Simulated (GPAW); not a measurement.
## Rb2O (R-3m): G0W0 on several meshes in GPAW

Wanted: mesh dependence and cost of G0W0 for Rb2O (R-3m).

Calculated with GPAW 26.7.0; LDA and many-body steps on it, plane waves.

This is a report of a sequence of runs, with most program output left out.

## 1. Set-up

Symmetry: R-3m, No. 166, trigonal system. Conventional cell: a = 4.325 Å, b = 4.325 Å, c = 17.817 Å, α = 90.00°, β = 90.00°, γ = 120.00°. Rb has 3 O at 2.80 Å nearest. Nearest to O lie 6 Rb at 2.80 Å. Farther neighbours and most contacts between anions are not listed.

As a file:

```
Rb O
1.0
     2.16249    1.24851    5.93899
    -2.16249    1.24851    5.93899
     0.00000   -2.49703    5.93899
Rb O
2 1
Cartesian
  0.0000 0.0000 4.6645
  0.0000 0.0000 13.1525
  0.0000 0.0000 0.0000
```

The cell and positions are those that the Materials Project relaxed with its own functionals (PBE, PBE+U or r2SCAN), kept fixed.

## 2. Empty states on the mesh, 4×4×4 mesh, 228 bands

This step: GPAW 26.7.0; DFT, LDA, plane waves, PAW.

The sums over transitions need many empty states on a uniform mesh; this step solves for them.

Contents of run.py:

```python
import json
import numpy as np
from gpaw.mpi import world
from gpaw import GPAW

calc = GPAW('gs.gpw').fixed_density(kpts={'size': (4, 4, 4), 'gamma': True},
    nbands=266,
    convergence={'bands': 228},
    txt='nscf.txt')
calc.write('full.gpw', mode='all')
res = {}
kpts = calc.get_ibz_k_points()
res['kpts'] = kpts
res['eigenvalues'] = [calc.get_eigenvalues(kpt=k) for k in range(len(kpts))]
res['n_electrons'] = calc.get_number_of_electrons()

if world.rank == 0:
    with open('result.json', 'w') as f:
        json.dump(res, f, default=lambda x: x.tolist())
```

Run with:

```sh
> mpirun -n 4 gpaw python run.py
```

Wall time 2.8 min (4 MPI ranks of Arm Neoverse V2, shared host); peak memory 1.3 GiB.

Numbers from this step:

* gap: 0.3449 eV
* k of the valence top: 0.5, 0.5, 0
* k of the conduction bottom: 0, 0, 0
* least direct gap: 0.6973 eV
* k points computed: 13
* lowest point of the top converged band, above the valence top: 91.6654 eV

On this mesh the gap is 0.345 eV.

## 3. 4×4×4

G0W0 replaces the xc potential by the self-energy, built once from these orbitals. Only a window of levels is corrected, while the sums run over the empty bands that the input names.

This step: G0W0 on LDA, plane waves, PAW.

Contents of run.py:

```python
import json
import numpy as np
from gpaw.mpi import world
from gpaw.response.g0w0 import G0W0

gw = G0W0('full.gpw',
    filename='gw',
    kpts=[0, 10],
    bands=(10, 14),
    ecut=60,
    nbands=101,
    integrate_gamma='WS',
    ppa=True)
gw.calculate()
res = {mode: {k: v for k, v in r.items() if k != 'sigma_eskwn'}
       for mode, r in gw.all_results.items()}

if world.rank == 0:
    with open('result.json', 'w') as f:
        json.dump(res, f, default=lambda x: x.tolist())
```

Run with:

```sh
> mpirun -n 4 gpaw python run.py
```

Wall time 2.4 min (4 MPI ranks); peak memory 2.1 GiB.

Numbers from this step:

| Item | Value |
| --- | --- |
| G0W0 gap on the points computed | 0.8040 eV |
| least direct G0W0 gap on the computed points | 1.177 eV |
| Z at the valence top | 0.7272 |
| Z at the conduction bottom | 0.8367 |
| starting gap on the mesh | 0.3449 eV |
| k of the valence top | 0.5, 0.5, 0 |
| k of the conduction bottom | 0, 0, 0 |

The gap on the mesh goes from 0.34 eV to 0.80 eV, a correction of +0.46 eV.

## 4. Empty states on the mesh, 2×2×2 mesh, 111 bands

This step: DFT, LDA, plane waves, PAW.

Contents of run.py:

```python
import json
import numpy as np
from gpaw.mpi import world
from gpaw import GPAW

calc = GPAW('gs.gpw').fixed_density(kpts={'size': (2, 2, 2), 'gamma': True},
    nbands=129,
    convergence={'bands': 111},
    txt='nscf.txt')
calc.write('full.gpw', mode='all')
res = {}
kpts = calc.get_ibz_k_points()
res['kpts'] = kpts
res['eigenvalues'] = [calc.get_eigenvalues(kpt=k) for k in range(len(kpts))]
res['n_electrons'] = calc.get_number_of_electrons()

if world.rank == 0:
    with open('result.json', 'w') as f:
        json.dump(res, f, default=lambda x: x.tolist())
```

Run with:

```sh
> mpirun -n 4 gpaw python run.py
```

Elapsed: 16 s, on 4 MPI ranks; peak memory 1 GiB; 64 s of CPU time.

This step gave:

```yaml
gap: 0.3449 eV
k_of_the_valence_top: 0.5, 0.5, 0
k_of_the_conduction_bottom: 0, 0, 0
least_direct_gap: 0.6973 eV
k_points_computed: 4
lowest_point_of_the_top_converged_band_above_the_valence_top: 53.0843 eV
```

On this mesh the gap is 0.345 eV.

## 5. 2×2×2

This step: G0W0 on LDA, plane waves, PAW.

Contents of run.py:

```python
import json
import numpy as np
from gpaw.mpi import world
from gpaw.response.g0w0 import G0W0

gw = G0W0('full.gpw',
    filename='gw',
    kpts=[0, 2],
    bands=(10, 14),
    ecut=60,
    nbands=101,
    integrate_gamma='WS',
    ppa=True)
gw.calculate()
res = {mode: {k: v for k, v in r.items() if k != 'sigma_eskwn'}
       for mode, r in gw.all_results.items()}

if world.rank == 0:
    with open('result.json', 'w') as f:
        json.dump(res, f, default=lambda x: x.tolist())
```

Run with:

```sh
> mpirun -n 4 gpaw python run.py
```

Elapsed: 13 s, on 4 MPI ranks; peak memory 1.5 GiB.

Numbers from this step:

```yaml
g0w0_gap_on_the_points_computed: 0.7437 eV
least_direct_g0w0_gap_on_the_computed_points: 1.198 eV
z_at_the_valence_top: 0.7211
z_at_the_conduction_bottom: 0.8201
starting_gap_on_the_mesh: 0.3449 eV
k_of_the_valence_top: 0.5, 0.5, 0
k_of_the_conduction_bottom: 0, 0, 0
```

Against G0W0 in GPAW (4×4×4 mesh, 101 bands, screening to 60 eV, Godby-Needs plasmon pole), the gap moves by −0.060 eV.

## 6. Side by side

Times are wall times on 4 MPI ranks of Arm Neoverse V2, shared host, good to a factor of about two.

| run | mesh | bands | screening cutoff (eV) | DFT gap (eV) | gap on the mesh (eV) | direct (eV) | time |
| --- | --- | --- | --- | --- | --- | --- | --- |
| 4×4×4 | 4×4×4 | 101 | 60 | 0.345 | 0.804 | 1.177 | 2.4 min |
| 2×2×2 | 2×2×2 | 101 | 60 | 0.345 | 0.744 | 1.198 | 13 s |

## 7. Results

| Quantity | Value |
| --- | --- |
| 4×4×4 | 0.804 eV |
| 2×2×2 | 0.744 eV |
| known limits | not at the basis limit; no spin-orbit coupling; coarse k mesh |

2×2×2: −0.060 eV against 4×4×4. Bands and cutoff are finite, so the gap is not at the basis limit. The miss can reach some tenths of an eV and take either sign; the mesh is an error of its own. These stock PAW sets were not made for GW. In the G0W0 runs levels were corrected at 2 k points alone, so a gap called «on the mesh» is the least over those, and an edge elsewhere would be missed. The many-body steps are scalar-relativistic: spin-orbit coupling is not in them.

[Paths, hosts, dates, memory and timing lines, banners, echoed tables and standing remarks are left out of the program output.]

[Logs are printed without paths, hosts, clocks, repeated set-up lines and the standing remarks that a program may print on its own settings, such as how far it seeks lower states.]

[Runs of the session that timed out or met a known fault of the program may be left out.]

[Hosts, paths, dates, database ids (printed as entryN), source tags and the programs' standing remarks are cut or masked in the printed files.]
